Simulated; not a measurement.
# Charge state +1 of V_Al in AlN (F-43m), part 2 of 2

Aim: the structure, spin and electronic states of V_Al in AlN (F-43m) with charge +1. The model is a cell of 54 host atoms with 1 Al taken out.

Plane-wave PAW DFT, r2SCAN; relaxation and single points of a defect supercell at fixed charge in a uniform background.

So far: The starting structure; Relaxation, r2SCAN.

## Step 3: Single point

Level of this step: plane-wave PAW DFT, r2SCAN; single point of a charged defect supercell on the structure relaxed with r2SCAN; PAW set soft_1.

The relaxed structure is kept and the sampling changed to a 2×2×2 shifted mesh. This run also reports how far each state near the gap is spread.

The sampling is now a 2×2×2 shifted mesh.

Input file qp1.point/input.yaml:

```yaml
crystal:
  checkpoint: "../qp1.relax_smeared.run"
  host: checkpoint
total_charge: 1
basis:
  ecutwfc: 500
  xc_grid: 2
hamiltonian:
  xc: r2scan
  pseudopotentials: { kind: paw, paw: { folder: soft_1 } }
kpoints:
  mp_grid: { grid: [2, 2, 2], shift: [0.5, 0.5, 0.5] }
scf:
  occupations: { method: fermi_dirac, width: 0.01 }
  max_iter: 100
output:
  forces: true
  eigenvalues: true
  charged_corrections:
    epsilon: 4.64
    static_epsilon: 8.51
    defect_position: [0.333333, 0.666667, 0.666667]
  eigenstates: { localisation: true }
  populations: true
  band_densities: [{ bands: [v1, v1] }, { bands: [c1, c1] }]
  write_density: true
  write_potential: true
  volumetric_format: npy
checkpoint:
  read: "../qp1.relax_smeared.run"
  write: "../qp1.point.run"
  compress: false
  write_wavefunctions: false
  write_every: 100000
```

The run is started by

```console
> dft run input.yaml --threads 4 --pin off --max-ram 7536MiB --backend cpu --events-out ev --progress --plain --runs-dir out
```

Numbers of over 12 decimals in the logs are rounded to 6 here.

Output:

```text
[...]
crystal.checkpoint: the structure is that of <dir>, a `relax` run, at its step 6: its result, under r2scan at a charge of 1 e; 53 atoms read, 0 with a starting moment; crystal.structure_sha256 for this input is
[...]
Crystal: 53 atoms, lattice volume = 563.102 Å³
Basis set: ecut = 500 eV, 14331 PW (Γ), exchange–correlation on 144×144×144 points (8 copies of the dense FFT grid, shifted against one another)
Bands: 159, of which v1, the nominal top of the filled ones, is band 106 counted from 1 (105 counted from 0)
Symmetry: 1 space group operations
[...]
k-points: 4 of 8 (time reversal used)
[...]
Stability of the state it starts from, as read at its close in the unpolarized treatment: not read negative (Ritz values of 1 − χ₀K, real part plus size of imaginary part, from 1.0 to 1.7, by its mixing steps under no symmetry)
[...]
SCF iter  11: F=-24523.898343 eV  HF=-24523.898343 eV  |F-HF|=1.16e-8  |Δ(HF+E_count)|=   1.71e-7  Δρ=2.97e-6  dr2=5.26e-8  dr2_τ=4.52e-9  ethr=4.72e-11  ⟨swp⟩=15.5  Hψ=5526  notcnv=0
SCF 1 converged in 11 iterations: F = -24523.898343 eV  dr2 = 5.26e-8
[...]
SCF converged after 11 iterations
Free energy (F): -24523.898343 eV
[...]
Internal energy: -24523.898316 eV  (E = F + TS)
E sigma→0 (E₀):  -24523.898330 eV
Entropy (-TS):   -0.000027 eV (-0.001 meV/atom)
Fermi energy:    6.796836 eV
[...]
--- Forces (eV/Å), atoms counted from 1 ---
  atom   1  Al     0.04677937     0.02674138     0.04143042
  atom   2  N     -0.05549092    -0.03021480    -0.05616334
  [... 15 atoms left out ...]
  atom  18  N      0.05187736     0.22194634     0.21786746
  [... 2 atoms left out ...]
  atom  21  Al    -0.08101809    -0.03364514     0.01561667
  [... 1 atom left out ...]
  atom  23  Al     0.14795230    -0.19115067     0.06245829
  [... 6 atoms left out ...]
  atom  30  N      0.11672312    -0.01691715     0.13169051
  atom  31  Al     0.00751645    -0.00197854    -0.20892139
  [... 1 atom left out ...]
  atom  33  Al     0.15614065     0.15805633    -0.02400661
  atom  34  N     -0.18035512    -0.17993868    -0.13036692
  atom  35  N      0.16108705     0.04209701    -0.26207561
  [... 14 atoms left out ...]
  atom  50  Al    -0.01483092    -0.02846768    -0.00875791
  [... 1 atom left out ...]
  atom  52  Al    -0.12813795     0.21249933     0.12815034
  [... 1 atom left out ...]
  max |Σ_I F_I| component: 1.88e-2 eV/Å
--- Charged-cell corrections in eV (Makov–Payne, q = +1.000 e, ε = 4.640 of the electrons, 8.510 with the ions) ---
[...]
E_corr1          = +0.542727  (monopole, q²α_M/2εL)
  F Makov-Payne    = n/a  (the rows are of the electrons' constant alone; dft place-levels tells what screens the charge)
[...]
--- Band table (eV) ---
[...]
[... further k-points left out ...]
--- Löwdin populations: 53 sites ---
  site symbol       q [e]
     0     Al      1.8706
     1      N      6.0390
  [... 15 atoms left out ...]
    17      N      5.7622
  [... 2 atoms left out ...]
    20     Al      1.8726
  [... 1 atom left out ...]
    22     Al      1.8690
  [... 6 atoms left out ...]
    29      N      5.7640
    30     Al      1.8672
  [... 1 atom left out ...]
    32     Al      1.8670
    33      N      5.7802
    34      N      5.8012
  [... 14 atoms left out ...]
    49     Al      1.8725
  [... 1 atom left out ...]
    51     Al      1.8695
  [... 1 atom left out ...]
  spilling = 0.007873 (of n_electrons = 212.000000)
--- Band densities, each state counted as filled ---
  window                                       electrons  max residual (eV)  cut levels
  bands: [v1, v1]                               2.000000             1.1e-9           0
  bands: [c1, c1]                               2.000000             4.6e-5           0
```

The job ended after 46 s (4 threads of Arm Neoverse V2, shared host; peak memory 2.4 GiB; 2.9 min of CPU time).

Under r2SCAN at a 2×2×2 shifted mesh the largest force component on this structure is 0.26 eV/Å, so it isn't at rest in these settings.

States next to the filling edge at the first k-point, on the run's own zero (eigenstates.tsv). The participation number counts the atoms that a state is spread over, of 53; bands count from 0.

```csv
spin,band,energy (eV),occupation,participation,largest share on,share
both,100,5.926,2.00,27.1,N41,0.08
both,101,5.960,2.00,31.0,N12,0.06
both,102,5.967,2.00,30.2,N28,0.06
both,103,6.157,2.00,26.7,N37,0.06
both,104,6.170,2.00,26.4,N10,0.06
both,105,6.715,2.00,3.7,N35,0.49
both,106,6.955,0.00,4.8,N34,0.40
both,107,6.973,0.00,4.6,N18,0.35
both,108,11.558,0.00,47.5,Al9,0.03
both,109,11.676,0.00,47.0,Al9,0.04
both,110,11.693,0.00,46.3,Al9,0.04
```

Under r2SCAN at the first k-point of a 2×2×2 shifted mesh, the highest filled state is spread over 4 of 53 atoms, and the lowest empty one, 0.24 eV above it, is spread over 5 of 53 atoms.

Löwdin populations of the atoms near the centre, and their excess over far atoms of the same element, which can also hold differences between inequivalent host sites (the log counts sites from 0):

```csv
atom,distance from the centre (Å),electrons,excess
N34,2.11,5.780,-0.233
N35,2.15,5.801,-0.212
N30,2.21,5.764,-0.249
N18,2.23,5.762,-0.251
Al31,3.09,1.867,-0.002
Al33,3.09,1.867,-0.002
Al21,3.09,1.873,0.004
Al23,3.09,1.869,0.000
```

Smooth density of the highest filled band in the ac plane at fractional y = 0.667, through the centre, with atoms of Al within 0.45 Å of it.

Values in units of 1e-2 Å⁻³, 13 rows by 16 columns, each cell a mean:
```
0.0 0.1 0.1 0.0 0.1 0.1 0.1 0.2 0.1 0.1 0.0 0.0 0.1 0.1 0.2 0.2
0.2 0.7 0.7 0.2 0.3 0.7 0.6 0.6 0.5 0.1 0.2 0.2 0.2 0.2 0.2 0.6
0.5 2.3 2.9 1.0 0.5 1.2 3.4 2.4 0.8 0.4 0.4 1.0 0.6 0.9 0.3 0.5
0.1 1.1 2.7 1.5 0.6 0.7 2.0 3.7 1.4 0.2 0.1 0.8 0.7 0.6 0.6 0.1
0.0 0.2 0.6 0.8 0.7 0.6 0.7 0.9 0.9 0.3 0.0 0.1 0.2 0.1 0.2 0.1
0.0 0.1 0.1 0.2 0.5 1.2 1.7 1.1 0.4 0.1 0.0 0.0 0.0 0.0 0.0 0.0
0.0 0.1 0.2 0.0 0.2 1.2 3.9 4.1 1.3 0.2 0.0 0.1 0.1 0.0 0.0 0.0
0.1 0.1 0.1 0.1 0.0 0.2 0.9 1.8 0.8 0.2 0.0 0.1 0.2 0.0 0.0 0.0
0.0 0.0 0.0 0.0 0.0 0.0 0.2 0.8 0.8 0.3 0.0 0.0 0.0 0.0 0.0 0.0
0.0 0.0 0.0 0.0 0.1 0.2 0.3 0.2 0.4 0.3 0.2 0.3 0.2 0.0 0.0 0.0
0.0 0.1 0.0 0.0 0.0 0.2 0.7 0.8 0.2 0.1 0.3 0.8 0.6 0.1 0.0 0.0
0.1 0.1 0.1 0.0 0.0 0.3 0.6 0.6 0.2 0.1 0.1 0.3 0.4 0.5 0.2 0.0
0.0 0.1 0.2 0.1 0.0 0.1 0.6 0.9 0.3 0.1 0.0 0.0 0.3 0.7 0.5 0.1
```
Columns run along a (9.3 Å), rows up along c (9.3 Å). Atoms in or near the plane, at fractional coordinates: Al at (0.00, 0.00), Al at (0.00, 0.33), Al at (0.00, 0.66), Al at (0.33, 0.00), Al at (0.33, 0.33), Al at (0.67, 0.00), Al at (0.67, 0.34), Al at (0.67, 0.66).

Smooth density of the lowest empty band in the ac plane at fractional y = 0.667, through the centre, with atoms of Al within 0.45 Å of it.

Values in units of 1e-2 Å⁻³, 13 rows by 16 columns, each cell a mean:
```
0.0 0.1 0.0 0.0 0.1 0.1 0.1 0.3 0.2 0.1 0.1 0.0 0.1 0.1 0.1 0.1
0.3 0.4 0.4 0.1 0.3 1.0 0.8 0.8 0.8 0.1 0.2 0.2 0.2 0.2 0.1 0.5
0.5 1.2 1.7 0.5 0.3 1.7 5.6 3.8 1.0 0.6 0.3 1.2 0.6 1.0 0.4 0.4
0.1 0.6 1.6 0.8 0.2 0.4 2.9 6.0 2.0 0.3 0.1 0.8 0.9 0.5 0.6 0.1
0.0 0.1 0.4 0.4 0.2 0.1 0.3 1.0 1.2 0.5 0.1 0.1 0.2 0.1 0.1 0.0
0.0 0.0 0.0 0.1 0.3 0.8 1.3 0.8 0.3 0.1 0.0 0.1 0.1 0.0 0.0 0.0
0.0 0.0 0.0 0.0 0.2 1.4 4.7 4.8 1.4 0.2 0.0 0.1 0.1 0.0 0.0 0.0
0.0 0.0 0.1 0.1 0.1 0.3 1.3 2.6 0.9 0.2 0.0 0.0 0.1 0.0 0.0 0.0
0.0 0.0 0.0 0.0 0.0 0.0 0.2 0.8 0.9 0.3 0.0 0.0 0.0 0.0 0.0 0.0
0.0 0.0 0.0 0.0 0.0 0.2 0.4 0.3 0.4 0.3 0.1 0.3 0.2 0.0 0.0 0.0
0.0 0.0 0.0 0.0 0.0 0.2 0.9 1.0 0.3 0.0 0.2 0.9 0.6 0.1 0.0 0.0
0.1 0.1 0.1 0.1 0.0 0.3 0.8 0.7 0.3 0.1 0.1 0.3 0.4 0.4 0.2 0.0
0.0 0.0 0.0 0.1 0.0 0.1 0.7 1.1 0.4 0.1 0.0 0.0 0.3 0.7 0.5 0.1
```
Columns run along a (9.3 Å), rows up along c (9.3 Å). Atoms in or near the plane, at fractional coordinates: Al at (0.00, 0.00), Al at (0.00, 0.33), Al at (0.00, 0.66), Al at (0.33, 0.00), Al at (0.33, 0.33), Al at (0.67, 0.00), Al at (0.67, 0.34), Al at (0.67, 0.66).

Valence density in the ac plane at fractional y = 0.667, through the centre, with atoms of Al within 0.45 Å of it. It is the smooth field of the valence electrons, not physical close to the nuclei.

Ten even steps from '0' (0.0 e/Å³) to '9' (1.3 e/Å³), each cell a mean:
```
00011110000111110000111110
11000000011110000111100001
33210000023321000133210001
45420000013542100246521002
47631000013674211248952112
35531000001366311136974211
13321000000124320013564210
01110000000001210001232210
00000000000000000000111100
11100000000000000111100000
23210000000000000123210001
25542000011110000245521001
25884210113432100247963101
24897310124674210136985210
02466420013565310014665310
00223210001233310001233210
00011110000111110000111110
11100000111100001111100000
23210000123210001123210001
24542000135531000245521001
25884210137973101248952101
24897310125996310137984210
02466420013565310014564210
00223210001222210001222210
```
Columns run along a (9.3 Å), rows up along c (9.3 Å). Atoms in or near the plane, at fractional coordinates: Al at (0.00, 0.00), Al at (0.00, 0.33), Al at (0.00, 0.66), Al at (0.33, 0.00), Al at (0.33, 0.33), Al at (0.67, 0.00), Al at (0.67, 0.34), Al at (0.67, 0.66).

From the caveats of place-levels on the r2SCAN run of this state at a 2×2×2 shifted mesh, each cut to its opening words:

- charge +1: it parts from the run at its places by a charge that spreads by about 2 Å along one vector (1.3 Å or more is wide), by its potential at epsilon 4.64, taken for [...]
- charge +1: its alignment with the host at atomic sites is doubtful: the mean over the far sites moves by -0.2816 eV from their farther parts to their nearer, more than [...]
- charge +1: the host's ions (past the first shell or, of a walk that freed a part, those that it held) aren't shown at rest: they stand up to 0.066 Å off their sites, 0.69 [...]

## Step 4: Summary of results

| Property | Result |
| --- | --- |
| charge | +1 |
| total moment | none, the run has no spin polarisation |
| energy over the lowest state of this charge, uncorrected | 1.23 eV |
| energy gained in the first finished relaxation of this state as set up | 2.63 eV, from the randomly displaced start |
| largest displacement from the ideal sites | 0.34 Å |
| atoms nearest to the centre | N 2.11, N 2.15, N 2.21, N 2.23, Al 3.09, Al 3.09, Al 3.09, Al 3.09, Al 3.10, Al 3.10, Al 3.11, Al 3.11, Al 3.11, Al 3.11 Å |
| correction by place-levels, image charge and alignment (r2SCAN) | -0.22 eV |
| highest filled state at the first k-point | spread over 4 of 53 atoms |
| lowest empty state at the first k-point | 0.24 eV above it, spread over 5 of 53 atoms |

At charge +1 the cell relaxes by 2.63 eV from its start (a figure that depends in part on that start) in its first finished relaxation; after the last one (r2SCAN) atoms stand up to 0.34 Å from the ideal sites; at the first k-point the highest filled state is spread over 4 of 53 atoms and the lowest empty one lies 0.24 eV above it. place-levels (r2SCAN) holds charge +1 at 2 μB (lowest) and 0 μB (1.11 eV over the lowest), and puts (+1/0) at 0.49 eV above the valence top, with a gap of 3.92 eV. Another run of this charge, with another spin or start, lies 1.23 eV lower under r2SCAN at a 2×2×2 shifted mesh, so this is not the ground state. The energy fell by 2.631 eV from the randomly displaced start; against the sites as typed, N18 ends farthest off, by 0.34 Å, once the mean shift is taken out. Fixed occupations did not converge here, and a width of 0.01 eV did. What this leaves open: r2SCAN makes the gap too small and tends to spread out bound carriers; force components of up to 0.26 eV/Å remain in a run at the final settings.

[Logs are printed without paths, hosts, clocks, repeated set-up lines and the standing remarks that a program may print on its own settings, such as how far it seeks lower states.]

[Hosts, paths, dates, database ids (printed as entryN), source tags and the programs' standing remarks are cut or masked in the printed files.]

[A defect's name tells the site on which it was built; relaxed atoms can leave that site.]

[For some hosts the program warned that the k-mesh of the response run may be too coarse for force constants and the static dielectric constant; such warnings are not shown here.]
